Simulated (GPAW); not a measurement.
**EuCo2P2: parallel, opposed and spinless runs**

Aim: find out whether EuCo2P2 carries moments, and which collinear order costs least.

Calculated with GPAW 26.7.0; PBE with U = 6 eV on Eu f; plane waves with GPAW's PAW setups, scalar-relativistic.

The experiments to compare with:

“EuCo2P2: A Model Molecular-Field Helical Heisenberg Antiferromagnet” (2015, arxiv:1512.02958) quotes from earlier work for EuCo2P2, tetragonal ThCr2Si2-type (single crystal, earlier work, 15 K): moment (ordered moment per Eu) 6.9 ± 0.1 μB [literature neutron value at 15 K, from another sample].

This is a report of a sequence of runs, with most program output left out.

## Step 1: Set-up

Symmetry: I4/mmm, No. 139, tetragonal system. The conventional cell has a = 3.782 Å, b = 3.782 Å, c = 10.870 Å, α = 90.00°, β = 90.00°, γ = 90.00°. Eu has 8 P at 3.12 Å and 8 Co at 3.31 Å nearest. Nearest to Co lie 4 P at 2.19 Å and 4 Co at 2.67 Å and 4 Eu at 3.31 Å. Nearest to P lie 4 Co at 2.19 Å and 4 Eu at 3.12 Å. Farther neighbours are not listed.

The cell comes from a database of computed structures and need not be the stable phase.

## Step 2: Order 1, typed as ferro +++

The parallel start comes first: it fits the smallest cell, keeps the most symmetry and shows whether parallel moments form. A Hubbard U of customary size acts on the open shell; it was not fitted to this crystal.

order1.py

```python
import json
import numpy as np
from ase import Atoms
from ase.parallel import paropen, parprint
from gpaw import GPAW

atoms = Atoms(['Eu', 'Co', 'Co', 'P', 'P'],
    cell=[[-1.89075679, 1.89075679, 5.43495557],
         [1.89075679, -1.89075679, 5.43495557],
         [1.89075679, 1.89075679, -5.43495557]],
    scaled_positions=[[0.0, 0.0, 0.0],
         [0.75, 0.25, 0.5],
         [0.25, 0.75, 0.5],
         [0.64789882, 0.64789882, 0.0],
         [0.35210118, 0.35210118, 0.0]],
    pbc=True,
    magmoms=[7.0, 2.0, 2.0, 0.0, 0.0])
atoms.calc = GPAW(mode={'name': 'pw', 'ecut': 700},
    xc='PBE',
    kpts={'size': (12, 12, 12), 'gamma': True},
    occupations={'name': 'fermi-dirac', 'width': 0.05},
    convergence={'density': 1e-05, 'energy': 1e-05},
    maxiter=200,
    setups={'Eu': ':f,6.0'},
    symmetry={'tolerance': 1e-4},
    txt='order1.txt')
e = atoms.get_potential_energy(force_consistent=True)
res = {'free_energy': e, 'energy_sigma0': atoms.get_potential_energy(), 'fermi_energy': atoms.calc.get_fermi_level()}
res['moments'] = atoms.get_magnetic_moments().tolist()
res['total'] = atoms.get_magnetic_moment()
parprint('site moments (muB):', np.round(res['moments'], 3))
parprint(f"total moment: {res['total']:.3f} muB")
parprint(f'free energy: {e:.6f} eV')
atoms.calc.write('order1.gpw')
with paropen('results.json', 'w') as f:
    json.dump(res, f)
```

The run is started by

```sh
$ OMP_NUM_THREADS=1 mpirun -n 4 gpaw python order1.py > order1.log
```

Elapsed: 11 min, on 4 MPI ranks of Arm Neoverse V1, shared host; peak memory 2.2 GiB.

The program warns that the cell vectors are strongly skewed. A reduced cell would be the safer input.

Spin moment in the augmentation sphere by atom:

```csv
atom,spin moment in the augmentation sphere (μB)
Eu1,6.76
Co2,0.47
Co3,0.47
P4,-0.01
P5,-0.01
```

Read from the output:

* magnetization: 8.034 μB
* final state: ferromagnetic

After 17 cycles the largest moment stands at 6.76 μB.

## Step 3: Run 2 (antiferro q=(0,1/2,0) +-+-+-)

An opposed order shows whether the pairs that it reverses prefer unlike signs.

The cell is doubled to 10 atoms to hold this order. Its mesh is chosen so that both cells sample the same points.

order2.py

```python
import json
import numpy as np
from ase import Atoms
from ase.parallel import paropen, parprint
from gpaw import GPAW

atoms = Atoms(['Eu', 'Eu', 'Co', 'Co', 'Co', 'Co', 'P', 'P', 'P', 'P'],
    cell=[[-1.89075679, 1.89075679, 5.43495557],
         [3.78151357, -3.78151357, 10.86991114],
         [1.89075679, 1.89075679, -5.43495557]],
    scaled_positions=[[0.0, 0.0, 0.0],
         [0.0, 0.5, 0.0],
         [0.75, 0.125, 0.5],
         [0.75, 0.625, 0.5],
         [0.25, 0.375, 0.5],
         [0.25, 0.875, 0.5],
         [0.64789882, 0.32394941, 0.0],
         [0.64789882, 0.82394941, 0.0],
         [0.35210118, 0.17605059, 0.0],
         [0.35210118, 0.67605059, 0.0]],
    pbc=True,
    magmoms=[7.0, -7.0, 2.0, -2.0, 2.0, -2.0, 0.0, 0.0, 0.0, 0.0])
atoms.calc = GPAW(mode={'name': 'pw', 'ecut': 700},
    xc='PBE',
    kpts={'size': (12, 6, 12), 'gamma': True},
    occupations={'name': 'fermi-dirac', 'width': 0.05},
    convergence={'density': 1e-05, 'energy': 1e-05},
    maxiter=200,
    setups={'Eu': ':f,6.0'},
    symmetry={'tolerance': 1e-4},
    txt='order2.txt')
e = atoms.get_potential_energy(force_consistent=True)
res = {'free_energy': e, 'energy_sigma0': atoms.get_potential_energy(), 'fermi_energy': atoms.calc.get_fermi_level()}
res['moments'] = atoms.get_magnetic_moments().tolist()
res['total'] = atoms.get_magnetic_moment()
parprint('site moments (muB):', np.round(res['moments'], 3))
parprint(f"total moment: {res['total']:.3f} muB")
parprint(f'free energy: {e:.6f} eV')
atoms.calc.write('order2.gpw')
with paropen('results.json', 'w') as f:
    json.dump(res, f)
```

The run is started by

```sh
$ OMP_NUM_THREADS=1 mpirun -n 4 gpaw python order2.py > order2.log
```

Run time: 61 min. Hardware: 4 MPI ranks; peak memory 8.4 GiB.

The run was cut off at its time limit.

The skewed cell forces a large grid; a reduced cell would run far faster.

## Step 4: Run 3 (no spin polarisation)

This run holds no moments, which gives a state to set the others against.

nospin.py

```python
import json
import numpy as np
from ase import Atoms
from ase.parallel import paropen, parprint
from gpaw import GPAW

atoms = Atoms(['Eu', 'Co', 'Co', 'P', 'P'],
    cell=[[-1.89075679, 1.89075679, 5.43495557],
         [1.89075679, -1.89075679, 5.43495557],
         [1.89075679, 1.89075679, -5.43495557]],
    scaled_positions=[[0.0, 0.0, 0.0],
         [0.75, 0.25, 0.5],
         [0.25, 0.75, 0.5],
         [0.64789882, 0.64789882, 0.0],
         [0.35210118, 0.35210118, 0.0]],
    pbc=True)
atoms.calc = GPAW(mode={'name': 'pw', 'ecut': 700},
    xc='PBE',
    kpts={'size': (12, 12, 12), 'gamma': True},
    occupations={'name': 'fermi-dirac', 'width': 0.05},
    convergence={'density': 1e-05, 'energy': 1e-05},
    maxiter=200,
    setups={'Eu': ':f,6.0'},
    symmetry={'tolerance': 1e-4},
    txt='nospin.txt')
e = atoms.get_potential_energy(force_consistent=True)
res = {'free_energy': e, 'energy_sigma0': atoms.get_potential_energy(), 'fermi_energy': atoms.calc.get_fermi_level()}
parprint(f'free energy: {e:.6f} eV')
atoms.calc.write('nospin.gpw')
with paropen('results.json', 'w') as f:
    json.dump(res, f)
```

The run is started by

```sh
$ OMP_NUM_THREADS=1 mpirun -n 4 gpaw python nospin.py > nospin.log
```

Wall time 9 min (4 MPI ranks); peak memory 1.7 GiB.

Numbers from this step:

```
final state : non-magnetic (no spin polarisation)
```

It lies 3292 meV a seeded atom over the first start.

## Step 5: Energies of the orders

These are free energies at a smearing of 0.05 eV, so its entropy term is in the differences. They are divided by the number of seeded atoms, so that cells of unlike size compare. Wavevectors q in the names are fractions of the reciprocal vectors of the first run's cell.

Orders:

```csv
start,final state,typed order kept,energy over the lowest (meV a seeded atom),largest site moment (μB),net moment (μB a primitive cell),mesh matched,CPU time (s)
ferro +++,ferromagnetic,yes,0,6.757,8.034,yes,2583
no spin polarisation,non-magnetic,-,3292,0,0,yes,2154
```

## Step 6: What came out

```
lower run                               : with moments
largest site moment                     : 6.76 μB
next state                              : non-magnetic, 3292 meV a seeded atom higher
run without spin seeds, over the lowest : 3292 meV a seeded atom
```

In words: No opposed order could be compared. The parallel start holds moments up to 6.76 μB. 1 start gave no converged result and is missing from the ranking; a lower order may hide there. Under a U a spinless open shell is left with part-filled orbitals, which the U penalises, so its energy is no clean measure of what the moments gain. No antiferromagnetic order was obtained, so the session says nothing on how the moments order. Computed site moments are spin alone, inside the augmentation sphere; measured ones also hold the orbital part and what lies outside the sphere, and fluctuations can lower them. The f shell is half filled, so the spin-only picture is fair.

Comparison with the measured values:

| quantity | measured | PBE with U = 6 eV on Eu f |
| --- | --- | --- |
| moment (Eu) (μB) | 6.9 | 6.76 (-2.1 %) |

Measured values from arxiv:1512.02958 (2015).

**Verdict.** The moment is off by -2.1 %. No cell relaxation is part of this session.

[Logs and program files are shortened in this print: banners, set-up blocks, solver, clock and traceback lines can be left out without a mark of their own.]

[Logs are printed without paths, hosts, clocks, repeated set-up lines and the standing remarks that a program may print on its own settings, such as how far it seeks lower states.]

[Hosts, paths, dates, database ids (printed as entryN), source tags and the programs' standing remarks are cut or masked in the printed files.]

[Where a cell is said to come from a database of computed structures, the database is the Materials Project.]
